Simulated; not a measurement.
# Bilayer T-TaS2: surface electronic structure, part 3 of 4

How far below the vacuum do the levels of bilayer T-TaS2 lie, and where along the normal do they sit? The plain 1×1 cell leaves out the charge-density wave that the real sheet forms. Spin–orbit coupling is left out of the bands unless a step names it.

DFT, LDA, plane-wave PAW, default files, scalar-relativistic.

So far, work function, upper face (eV): step 3 (relaxing the atoms) 5.36.

## Step 4: Bands by layer

The main run: bands along the zone's path, each state's share in the top and middle regions, the DOS and the planar potential.

File input.yaml:

```yaml
crystal:
  lattice:
    - [3.2550490405, -3.0e-10, 0.0]
    - [-1.62752452, 2.8189551597, 0.0]
    - [0.0, 0.0, 24.3797108301]
  atoms:
    - { symbol: S, position: [0.3333333333, 0.6666666667, 0.6804592873] }
    - { symbol: Ta, position: [0.6666666667, 0.3333333333, 0.6170298502] }
    - { symbol: S, position: [0.0, 0.0, 0.5538581543] }
    - { symbol: S, position: [0.6666666667, 0.3333333333, 0.4461418457] }
    - { symbol: Ta, position: [0.0, 0.0, 0.3829701498] }
    - { symbol: S, position: [0.3333333333, 0.6666666667, 0.3195407127] }
kpoints:
  mp_grid: { grid: [12, 12, 1] }
scf:
  occupations: { method: fermi_dirac, width: 0.05 }
  n_extra_bands: 8
hamiltonian:
  xc: lda
  pseudopotentials: { kind: paw }
output:
  forces: true
  write_potential: true
  volumetric_format: []
  efg: { contact_densities: true }
  dos:
    projected: true
    de: 0.05
    e_range: [-30, 12]
    method: { smearing: { sigma: 0.15, scheme: gaussian } }
  eigenstates:
    kpoints:
      - [0.33333333, 0.33333333, 0.0]
      - [0.31666667, 0.31666667, 0.0]
      - [0.3, 0.3, 0.0]
      - [0.28333333, 0.28333333, 0.0]
      - [0.26666667, 0.26666667, 0.0]
      - [0.25, 0.25, 0.0]
      # [... 40 more points ...]
      - [0.36666667, 0.26666667, 0.0]
      - [0.35, 0.3, 0.0]
    e_range: [-8.0, 4.0]
    unfold:
      supercell_matrix: [[1, 0, 0], [0, 1, 0], [0, 0, 1]]
      layers:
        axis: 3
        edges: [0.143562, 0.400843, 0.453395, 0.546605, 0.599157, 0.856438]
```

Command:

```sh
> dft run input.yaml --threads 2 --pin off --max-ram 4096MiB --backend cpu --events-out ev --progress --plain --runs-dir out
```

Numbers of over 12 decimals in the logs are rounded to 6 here.

Output:

```text
[...]
Crystal: 6 atoms, lattice volume = 223.704 Å³
Basis set: ecut = 420 eV, 4449 PW (Γ)
Bands: 33, of which v1, the nominal top of the filled ones, is band 25 counted from 1 (24 counted from 0)
Symmetry: 12 space group operations
[...]
k-points: 19 of 144
[...]
SCF iter   1: F=—  HF=-22849.767489 eV  |F-HF|=—  |Δ(HF+E_count)|=         —  Δρ=5.29e-3  dr2=1.10e-1  ethr=1.77e-3  ⟨swp⟩=8.1  Hψ=3340  notcnv=0  defer=10
[...]
SCF iter   7: F=-22849.748388 eV  HF=-22849.748388 eV  |F-HF|=1.21e-8  |Δ(HF+E_count)|=   6.95e-8  Δρ=2.26e-6  dr2=1.56e-8  ethr=1.65e-10  ⟨swp⟩=8.5  Hψ=4710  notcnv=0
SCF 1 converged in 7 iterations: F = -22849.748388 eV  dr2 = 1.56e-8
[...]
NSCF: frozen V_eff on 48 k-points
[...]
SCF converged after 7 iterations
Free energy (F): -22849.748388 eV
[...]
Internal energy: -22849.726576 eV  (E = F + TS)
E sigma→0 (E₀):  -22849.737482 eV
Entropy (-TS):   -0.021811 eV (-3.635 meV/atom)
Fermi energy:    2.607165 eV
[...]
--- Forces (eV/Å), atoms counted from 1 ---
  atom   1  S     -0.00000000    -0.00000000     0.09174374
  atom   2  Ta     0.00000000     0.00000000     0.08363443
  atom   3  S      0.00000000     0.00000000     0.04131413
  atom   4  S     -0.00000000    -0.00000000    -0.04131413
  atom   5  Ta    -0.00000000    -0.00000000    -0.08363443
  atom   6  S      0.00000000     0.00000000    -0.09174374
  max |Σ_I F_I| component: 2.78e-17 eV/Å
[...]
atom   1  S  V_zz =    -1.643494   η = 0.0000   by run symmetry: allowed
            electrostatic potential = -1629.087017 V   contact ρ = 19606.308163 e/Å³
  atom   2  Ta V_zz =   -18.545517   η = 0.0000   by run symmetry: allowed
            electrostatic potential = -14479.854246 V   contact ρ = 8123676.577652 e/Å³
  atom   3  S  V_zz =    -0.250868   η = 0.0000   by run symmetry: allowed
            electrostatic potential = -1628.992070 V   contact ρ = 19606.593819 e/Å³
  atom   4  S  V_zz =    -0.250868   η = 0.0000   by run symmetry: allowed
            electrostatic potential = -1628.992070 V   contact ρ = 19606.593819 e/Å³
  atom   5  Ta V_zz =   -18.545517   η = 0.0000   by run symmetry: allowed
            electrostatic potential = -14479.854246 V   contact ρ = 8123676.577652 e/Å³
  atom   6  S  V_zz =    -1.643494   η = 0.0000   by run symmetry: allowed
            electrostatic potential = -1629.087017 V   contact ρ = 19606.308163 e/Å³
--- Band table (eV; the first three rows and the last of 19) ---
  k-point 0: bands = [... 21 lower, 2.1611, 2.3076, 2.3076, 2.7039, 2.8668, 2.8668, 2.8935, 2.8935, ... 4 higher]
  k-point 1: bands = [... 21 lower, 1.3779, 1.6600, 1.7948, 2.6908, 2.9443, 3.3063, 3.3620, 3.4535, ... 4 higher]
  k-point 2: bands = [... 21 lower, 1.0343, 1.0819, 1.2220, 2.4131, 2.6411, 3.7092, 3.9835, 4.1117, ... 4 higher]
  k-point 18: bands = [... 21 lower, -0.9376, -0.4211, -0.4211, 3.9446, 4.2836, 4.2836, 4.4636, 4.4636, ... 4 higher]
```

Run time: 15 s. Hardware: 2 threads of Intel Xeon Platinum 8259CL at 2.50GHz (Skylake/Cascade Lake), shared host; peak memory 0.63 GiB; 28 s of CPU time.

This step gave:

| Quantity | Value |
| --- | --- |
| free energy | -22849.7484 eV |
| energy at zero smearing | -22849.7375 eV |
| share of occupied states in no projected shell | 0.0115 of the occupied states in the window |
| DOS at the Fermi level | 2.694 states/eV/cell |

A(k,E), total over k along the path and E. Zero: Fermi level.

Values in eV⁻¹, 12 rows by 16 columns, each cell a mean:
```
0.40 2.42 2.75 1.90 1.01 0.60 0.06 0.27 1.09 0.74 0.45 2.15 3.03 2.78 1.72 0.27
2.15 0.54 0.40 1.29 1.19 0.28 0.13 0.17 0.50 1.91 3.06 1.61 0.46 1.05 2.64 2.69
3.32 2.86 1.55 1.26 2.18 2.19 0.86 1.59 3.12 1.95 0.50 0.14 0.10 0.14 0.46 2.67
0.29 0.94 2.31 2.58 2.41 3.38 4.91 4.04 1.65 0.44 0.18 0.13 0.12 0.38 1.44 0.47
0.11 0.14 0.21 0.35 0.49 1.44 3.80 2.80 1.28 1.76 1.36 0.90 0.78 1.48 0.41 0.11
0.14 0.17 0.45 1.41 2.26 3.26 1.17 2.28 2.99 2.62 2.42 2.83 2.85 0.61 0.18 0.14
0.96 1.27 1.72 1.78 2.90 1.60 0.68 1.02 2.22 1.60 2.17 1.91 2.11 2.82 1.35 0.96
3.39 3.20 3.22 2.97 2.33 2.25 3.79 2.86 2.41 2.71 2.22 2.53 1.97 2.41 3.30 3.31
2.06 3.18 2.66 2.50 1.73 1.76 0.86 1.43 1.69 2.18 2.15 2.03 2.44 2.48 3.09 2.19
4.24 2.51 3.17 2.67 1.71 0.67 0.29 0.42 1.23 2.01 2.36 1.78 1.84 1.94 2.18 4.12
1.28 1.73 0.90 0.78 1.01 1.03 0.99 1.01 1.04 1.00 1.35 1.48 0.56 0.84 1.73 1.34
0.13 0.14 0.11 0.09 0.14 0.53 0.83 0.72 0.26 0.11 0.13 0.67 1.53 1.26 0.37 0.14
```
Columns: k along the path (Å⁻¹) from 0 to 3.04; rows upwards: E (eV) from -7.7 to 3.7.

A(k,E), top over k along the path and E. Zero: Fermi level.

Values in eV⁻¹, 12 rows by 16 columns, each cell a mean:
```
0.14 0.88 0.99 0.63 0.32 0.19 0.02 0.09 0.34 0.24 0.16 0.82 1.19 1.04 0.59 0.09
0.78 0.19 0.14 0.46 0.40 0.09 0.04 0.05 0.16 0.67 1.13 0.63 0.19 0.42 0.98 0.97
1.15 0.98 0.52 0.42 0.72 0.69 0.24 0.48 1.02 0.67 0.18 0.05 0.04 0.05 0.16 0.92
0.10 0.31 0.78 0.87 0.79 1.09 1.59 1.30 0.52 0.14 0.06 0.04 0.04 0.12 0.47 0.15
0.03 0.04 0.07 0.11 0.16 0.42 1.04 0.80 0.40 0.56 0.42 0.27 0.23 0.46 0.13 0.04
0.04 0.05 0.12 0.38 0.64 0.93 0.34 0.65 0.87 0.76 0.73 0.84 0.84 0.18 0.05 0.04
0.22 0.33 0.48 0.51 0.84 0.46 0.20 0.30 0.62 0.44 0.59 0.53 0.59 0.82 0.35 0.22
1.14 1.04 0.98 0.84 0.66 0.70 1.19 0.90 0.72 0.76 0.61 0.70 0.54 0.64 1.00 1.11
0.57 0.86 0.75 0.74 0.52 0.56 0.27 0.46 0.53 0.67 0.72 0.66 0.79 0.80 0.91 0.61
1.15 0.75 0.94 0.85 0.62 0.24 0.10 0.15 0.44 0.67 0.66 0.48 0.48 0.51 0.59 1.11
0.27 0.38 0.19 0.16 0.25 0.33 0.35 0.34 0.29 0.24 0.35 0.40 0.15 0.23 0.44 0.30
0.03 0.04 0.03 0.03 0.04 0.14 0.23 0.20 0.07 0.03 0.03 0.17 0.40 0.32 0.09 0.04
```
Columns: k along the path (Å⁻¹) from 0 to 3.04; rows upwards: E (eV) from -7.7 to 3.7.

A(k,E), middle over k along the path and E. Zero: Fermi level.

Ten even steps from '0' (0.01 eV⁻¹) to '9' (0.67 eV⁻¹), each cell a mean:
```
012223333310001332100012123200
001233200000000000001210012100
110000110000000000133100002320
420000012100000134420000000144
654222112331013543100000000025
135653334455555310000000000131
000124433445453210000000002310
000000011113842232100000023000
000000000027683112332211320000
000000012362125531123455300000
000013676774336679655556300000
001346324621111545884223553110
765452356332123331148999996567
669866642213531244223322258976
875465232224443114345655567678
777964532221002223532333344677
268545532100000122332344456762
864456322100000123465567776568
876776752222222213665311111258
012100125421111354213310013421
000000000245555310000243442000
000000000000000000000001100000
```
Columns: k along the path (Å⁻¹) from 0 to 3.04; rows upwards: E (eV) from -7.7 to 3.7.

Peaks of A(k,E) at the labelled points: for each region the eleven nearest the zero at most, each over 6 % of that point's highest, and the highest may be left out; weight and spread sum the levels within three half widths or 0.3 eV, so near peaks share levels. Peaks of the spectral function, the first 40 of 72 rows:

```tsv
point	weight on	E (eV)	A (1/eV)	weight near the peak	rms spread of levels (eV)
K	total	-5.66	7.27	6	0.182
K	total	-5.36	6.808	6	0.182
K	total	-4.08	4.779	2	0
K	total	-3.54	4.939	2	0.005
K	total	-3.04	4.702	2	0
K	total	1.38	3.351	3	0.16
K	total	1.84	7.371	5	0.121
K	top	-5.38	2.394	1.545	0.147
K	top	-4.08	1.261	0.499	0
K	top	-3.54	2.164	0.949	0.005
K	top	-3.04	0.978	0.369	0
K	top	1.84	2.695	1.829	0.12
K	middle	-5.68	1.254	0.747	0.182
K	middle	-5.26	0.493	0.506	0.192
K	middle	-4.08	1.368	0.629	0
K	middle	-3.02	1.141	0.523	0
K	middle	1.34	0.553	0.366	0.164
K	middle	1.68	0.448	0.503	0.259
Γ	total	-7.02	2.203	1	0
Γ	total	-6.06	2.223	1	0
Γ	total	-3.66	8.786	5	0.132
Γ	total	-1.9	2.35	1	0
Γ	total	-0.36	7.583	4	0.073
Γ	total	0.26	9.969	5	0.072
Γ	total	0.82	2.956	1	0
Γ	top	-7.02	0.598	0.269	0
Γ	top	-6.06	0.819	0.372	0
Γ	top	-3.66	2.808	1.579	0.128
Γ	top	-1.9	0.699	0.297	0
Γ	top	-0.34	2.014	1.363	0.211
Γ	top	0.26	3.39	1.723	0.071
Γ	top	0.8	0.789	0.24	0
Γ	middle	-7.02	0.579	0.269	0
Γ	middle	-6.06	0.294	0.13	0
Γ	middle	-3.64	0.477	0.396	0.164
Γ	middle	-3.34	0.524	0.396	0.164
Γ	middle	-1.9	0.419	0.186	0
Γ	middle	-0.4	1.041	0.581	0.073
Γ	middle	0.1	0.396	0.42	0.237
Γ	middle	0.82	0.572	0.251	0
```

The DOS has structure finer than the step of the table below, so its rows give means over 1 eV, whole bins alone (the curve runs from -16.9 to 3.58 eV). Peaks (eV: height): total -13.1: 7.40, -5.2: 5.82, -3.6: 7.44, -2.5: 6.13; S 3p -5.2: 3.98, -4.6: 3.66, -3.9: 4.64, -2.5: 4.92; Ta 5d -3.6: 2.69, 1.9: 2.46, 2.8: 3.00, 3.4: 3.88; S 3s -13.0: 5.76; Ta 6p* -5.2: 0.143, -4.6: 0.126, -2.5: 0.159, 1.8: 0.137.

* holds the states left over by the projection beside any projected weight of its own. Table of DOS by E, zero at the Fermi level; means over each step; values in states/eV/cell:

```tsv
E (eV)	total	S 3p	Ta 5d	S 3s	Ta 6p*	Ta 6s
-16	8.8e-6	0	0	0	0	3.8e-6
-15	0.400	0.0105	0.00133	0.232	0.00153	0.155
-14	1.45	0.0581	0.0742	0.989	0.0139	0.309
-13	5.60	0.125	0.803	4.42	0.0569	0.185
-12	0.554	0.0110	0.0304	0.497	0.00824	0.00548
-11	0	0	0	0	0	0
-10	0	0	0	0	0	0
-9	0	0	0	0	0	0
-8	1.9e-4	1.1e-4	5.3e-5	0	1.8e-6	2.5e-5
-7	0.999	0.585	0.269	0.0307	0.0108	0.103
-6	3.19	2.01	0.799	0.128	0.0452	0.206
-5	4.90	3.28	1.23	0.163	0.111	0.112
-4	5.81	3.60	1.84	0.210	0.105	0.0628
-3	4.75	3.42	0.985	0.181	0.120	0.0391
-2	3.70	2.99	0.519	0.0769	0.0907	0.0169
-1	1.54	0.786	0.678	0.0256	0.0397	0.00931
0	2.51	0.827	1.57	0.0249	0.0791	0.0106
1	2.56	0.917	1.52	0.0136	0.0850	0.0190
2	2.66	0.682	1.82	0.0147	0.0994	0.0415
3	3.64	0.517	2.78	0.0286	0.191	0.128
```

Sums over each group's atoms; a table of it gives point samples, which can step over narrow peaks. DOS of the group against E, zero at the Fermi level; 7 of 10 lines; values in states/eV:

```tsv
E (eV)	other layers: S 3p	layer 1: S 3p	layer 3: S 3p	layer 2: Ta 5d	other layers: Ta 5d	other layers: S 3s	layer 1: S 3s
-16	0	0	0	0	0	0	0
-15	0.00328	0.00183	0.00145	3.4e-4	3.4e-4	0.102	0.0340
-14	0.0271	0.0106	0.0166	0.0176	0.0176	0.392	0.152
-13	0.0726	0.0339	0.0387	0.536	0.536	2.66	1.33
-12	1.7e-4	5.9e-5	1.1e-4	1.5e-4	1.5e-4	0.00687	0.00355
-11	0	0	0	0	0	0	0
-10	0	0	0	0	0	0	0
-9	0	0	0	0	0	0	0
-8	0	0	0	0	0	0	0
-7	0.303	0.114	0.188	0.142	0.142	0.0144	0.00979
-6	1.03	0.338	0.691	0.432	0.432	0.0654	0.0325
-5	1.51	0.892	0.619	0.489	0.489	0.0547	0.0317
-4	2.08	1.22	0.858	0.970	0.970	0.138	0.0911
-3	1.47	0.671	0.803	0.364	0.364	0.0871	0.0295
-2	1.35	0.660	0.686	0.205	0.205	0.0350	0.0149
-1	0.257	0.131	0.126	0.291	0.291	0.0121	0.00625
0	0.421	0.220	0.201	0.857	0.857	0.0133	0.00602
1	0.549	0.276	0.273	0.891	0.891	0.00737	0.00177
2	0.377	0.200	0.177	1.04	1.04	0.00905	0.00363
3	0.191	0.107	0.0845	1.16	1.16	0.00776	0.00443
```

This run's widths, added to any smearing of the DOS itself: Gaussian 0.3 eV, Lorentzian 0.1 eV. Table of intensity by binding energy, zero at the Fermi level; values in % of the maximum within 13 eV:

```tsv
binding energy (eV)	150 eV	600 eV	1486.7 eV	5414.7 eV
-1	0.510	0.437	0.433	0.363
0	11.0	14.2	17.4	15.7
1	15.8	15.3	16.4	14.1
2	59.2	34.6	23.2	14.8
3	68.1	44.3	33.8	24.5
4	93.1	68.7	61.2	48.7
5	69.9	47.0	38.3	29.1
6	44.3	33.6	29.4	24.0
7	14.2	11.0	9.94	8.46
8	0.734	0.562	0.498	0.418
9	0.441	0.355	0.321	0.283
10	0.421	0.367	0.344	0.320
11	0.665	0.627	0.604	0.590
12	4.68	4.53	4.35	4.34
13	98.9	102	102	103
14	18.5	18.3	17.8	19.2
15	4.91	4.91	4.79	5.59
16	0.359	0.350	0.340	0.352
```

Maxima picked by a test of local sharpness, so broad peaks and shoulders can be missing; peaks within 0.45 eV of a curve's cut are left out. Valence peaks, by row:

```tsv
photon energy (eV)	binding energy (eV)	height (% of the maximum within 13 eV)	main shell	its share (%)
150	13.05	100.7	S 3s	94.33
150	5.25	80.07	S 3p	91.67
150	4.7	70.93	S 3p	90.31
150	3.8	100	S 3p	89.39
150	2.55	87.91	S 3p	94.43
150	0.4	19.97	S 3p	83.65
600	13.05	104.5	S 3s	85.49
600	5.3	55.04	S 3p	62.61
600	4.7	51.01	S 3p	59.18
600	3.7	76.78	S 3p	54.21
600	2.55	51.61	S 3p	75.69
600	0.3	23.17	Ta 5d	64.35
1487	13.05	104.9	S 3s	78.8
1487	6	29.45	Ta 5d	59.65
1487	5.3	45.63	Ta 5d	58.28
1487	4.65	44.37	Ta 5d	61.95
1487	3.7	71.14	Ta 5d	67.95
1487	2.5	35.37	S 3p	49.15
1487	1.65	21.64	S 3p	49.18
1487	0.3	27.45	Ta 5d	85.37
5415	13.05	105	S 3s	78.75
5415	6.05	24.14	Ta 5d	70.46
5415	5.35	35.22	Ta 5d	72.78
5415	4.65	35.04	Ta 5d	75.98
5415	3.65	57.34	Ta 5d	81.92
5415	2.5	23.39	Ta 5d	62.6
5415	1.5	14.66	Ta 5d	76.55
5415	0.25	24.59	Ta 5d	92.83
```

From the Fermi level. Planar mean, electrostatic potential against z:

```tsv
z (Å)	planar mean, electrostatic potential (eV)
0.0	5.36
0.5	5.36
1.0	5.36
1.5	5.36
2.0	5.36
2.5	5.36
3.0	5.36
3.5	5.36
4.0	5.36
4.5	5.36
5.0	5.35
5.5	5.33
6.0	5.19
6.5	4.55
7.0	1.19
7.5	-6.17
8.0	-8.04
8.5	-7.30
9.0	-14.1
9.5	-16.6
10.0	-8.72
10.5	-7.93
11.0	-7.36
11.5	-1.59
12.0	3.46
12.5	2.93
13.0	-3.67
13.5	-7.79
14.0	-7.61
14.5	-10.5
15.0	-17.3
15.5	-12.0
16.0	-7.22
16.5	-7.92
17.0	-4.83
17.5	2.57
18.0	4.80
18.5	5.25
19.0	5.34
19.5	5.36
20.0	5.36
20.5	5.36
21.0	5.36
21.5	5.36
22.0	5.36
22.5	5.36
23.0	5.36
23.5	5.36
24.0	5.36
```

Shapes are the site's partial DOS without matrix elements, which overweights lines from ligand s bands. Intensity against emission energy less the core level's binding energy, zero at the Fermi level; read off at these points; values in % of the unpolarised maximum:

```tsv
emission energy less the core level's binding energy (eV)	S K-beta	S K-beta, E along x	S K-beta, E along y	S K-beta, E along z	S L2,3	Ta L-beta5
-16.50	0.364	0.352	0.352	0.388	0.119	11.0
-16.00	0.426	0.407	0.407	0.463	0.183	12.7
-15.50	0.544	0.506	0.506	0.621	0.613	14.8
-15.00	0.845	0.745	0.745	1.04	5.04	17.3
-14.50	1.39	1.24	1.24	1.69	12.1	20.1
-14.00	2.06	1.94	1.94	2.29	19.7	22.9
-13.50	2.95	2.74	2.74	3.38	59.9	25.2
-13.00	3.26	2.79	2.79	4.21	99.2	26.5
-12.50	2.34	1.88	1.88	3.28	58.2	26.8
-12.00	1.38	1.20	1.20	1.74	6.56	26.4
-11.50	1.12	1.06	1.06	1.23	0.639	25.7
-11.00	1.16	1.14	1.14	1.21	0.305	25.5
-10.50	1.31	1.30	1.30	1.32	0.188	25.9
-10.00	1.54	1.54	1.54	1.53	0.130	27.2
-9.50	1.89	1.90	1.90	1.85	0.0975	29.5
-9.00	2.41	2.44	2.44	2.34	0.0779	32.9
-8.50	3.27	3.34	3.34	3.12	0.0665	37.6
-8.00	4.95	5.13	5.13	4.57	0.0626	43.6
-7.50	9.51	10.1	10.1	8.26	0.106	51.0
-7.00	21.6	23.2	23.2	18.4	0.692	59.5
-6.50	38.3	40.1	40.1	34.7	1.69	68.7
-6.00	55.7	56.1	56.1	54.7	2.72	77.9
-5.50	74.7	76.9	76.9	70.3	3.74	86.4
-5.00	82.0	84.3	84.3	77.6	3.03	93.4
-4.50	82.3	78.9	78.9	89.2	3.50	98.1
-4.00	95.2	94.1	94.1	97.3	5.00	100.0
-3.72	99.9	102	102	95.4	4.94	99.7
-3.62	99.6	102	102	94.1	4.78	99.3
-3.50	98.0	100	100	93.2	4.62	98.8
-3.00	90.3	83.4	83.4	104	3.78	94.9
-2.72	90.6	80.3	80.3	111	3.33	91.9
-2.50	89.7	80.4	80.4	108	3.09	89.2
-2.00	74.4	71.2	71.2	80.6	1.60	82.8
-1.50	51.1	51.2	51.2	51.0	0.678	76.3
-1.00	29.9	30.3	30.3	29.0	0.564	69.6
-0.50	22.8	22.1	22.1	23.6	0.532	62.6
0.00	14.5	13.1	13.1	15.7	0.298	55.2
0.50	6.43	5.88	5.88	6.88	0.0314	47.6
1.00	3.64	3.44	3.44	3.84	0.0154	40.4
```

Window up to 3.6 eV. Shell moments, by row:

```tsv
element	shell	occupied states an atom	centre of occupied part (eV)	rms width of occupied part (eV)	centre up to the window's top (eV)	rms width up to the window's top (eV)
S	3s	1.742	-12.08	3.035	-11.89	3.434
S	3p	4.324	-3.847	1.892	-3.107	2.606
Ta	6s	0.6048	-9.951	4.454	-8.1	6.078
Ta	6p*	0.3183	-4.642	3.579	-1.594	4.442
Ta	5d	3.94	-4.66	3.508	-1.398	4.261
```

The spectra weight each projected shell by its atomic cross section (Dirac–Hartree–Slater) and angular factor, for linear light with the analyser at 54.7° from the polarisation. Broadening, on top of any smearing of the DOS itself: a Gaussian of 0.3 eV and a Lorentzian of 0.1 eV plus 0 times the binding energy (full widths), Fermi edge at 300 K. Each atom is damped by exp[−depth/(λ cos θ)], θ = 45° from the normal, λ from the universal curve. The files freeze Ta 4f, so the spectra stop above those lines. Curves are cut 10 eV under the photon energy, above any shell that the free atom's threshold puts out of reach, or at the lower edge of the window: 16.9 eV at 150 eV, 16.9 eV at 600 eV, 16.9 eV at 1486.7 eV and 16.9 eV at 5414.7 eV. A star in tables and legends marks shells that hold the states left over by the projection (1.1 % of the filled ones), a stand-in for orbitals that the files don't project on. Dipole terms alone, which is rough above 3 keV; no background, satellites or final-state effects.

Share of each shell in the spectrum's area (%), by photon energy:

```tsv
shell	150 eV	600 eV	1486.7 eV	5414.7 eV
S 3s	26.3	31.4	32.3	37.4
S 3p	69.3	41.7	20.8	7.5
Ta 6s	0.4	0.8	1.3	3.6
Ta 5d	3.9	26.0	45.4	50.9
```

Regions along c: top from 14.6 to 20.9 Å, middle from 11.1 to 13.3 Å. The middle region lies between layers and holds no atom.

States with weight above 0.08 nearest the zero at K of the zone, within the window kept, -7.2 to 3.9 eV (levels that the program groups as degenerate share a row):

```tsv
E (eV)	weight, total	weight, top	weight, middle
-5.37	2.00	0.96	0.00
-5.25	1.00	0.08	0.16
-4.09	2.00	0.50	0.63
-3.55	1.00	0.48	0.00
-3.54	1.00	0.47	0.00
-3.03	2.00	0.37	0.52
1.34	1.00	0.29	0.23
1.68	2.00	0.74	0.14
1.86	2.00	0.75	0.04
1.99	1.00	0.34	0.09
```

States with weight above 0.08 nearest the zero at Γ of the zone, within the window kept, -7.2 to 3.9 eV (levels that the program groups as degenerate share a row):

```tsv
E (eV)	weight, total	weight, top	weight, middle
-3.68	2.00	0.63	0.10
-3.64	2.00	0.65	0.08
-3.33	1.00	0.30	0.21
-1.90	1.00	0.30	0.19
-0.45	2.00	0.50	0.32
-0.30	2.00	0.53	0.26
0.10	1.00	0.34	0.09
0.26	2.00	0.71	0.03
0.29	2.00	0.68	0.04
0.82	1.00	0.24	0.25
```

States with weight above 0.08 nearest the zero at M of the zone, within the window kept, -7.2 to 3.9 eV (levels that the program groups as degenerate share a row):

```tsv
E (eV)	weight, total	weight, top	weight, middle
-2.75	1.00	0.22	0.33
-2.66	1.00	0.32	0.17
-1.80	1.00	0.28	0.15
-1.54	1.00	0.26	0.12
-1.44	1.00	0.33	0.10
-1.06	1.00	0.30	0.13
3.01	1.00	0.43	0.00
3.01	1.00	0.43	0.00
3.50	1.00	0.34	0.09
3.67	1.00	0.38	0.02
```

The largest force component on a free atom is 0.092 eV/Å. The relaxation held a dispersion term that this run leaves out, so the two needn't agree; the term doesn't enter the levels. At the Fermi level the DOS is 2.69 states/eV a cell, and on the broadened curves Ta 5d holds 63 % of the total there.

(Continued in part 4 of 4.)

[Logs are printed without paths, hosts, clocks, repeated set-up lines and the standing remarks that a program may print on its own settings, such as how far it seeks lower states.]

[Hosts, paths, dates, database ids (printed as entryN), source tags and the programs' standing remarks are cut or masked in the printed files.]

[Maps of the electrostatic potential energy from the program leave out the sawtooth potential of an applied field or a dipole correction, so their vacuum need not be flat; work functions include it.]
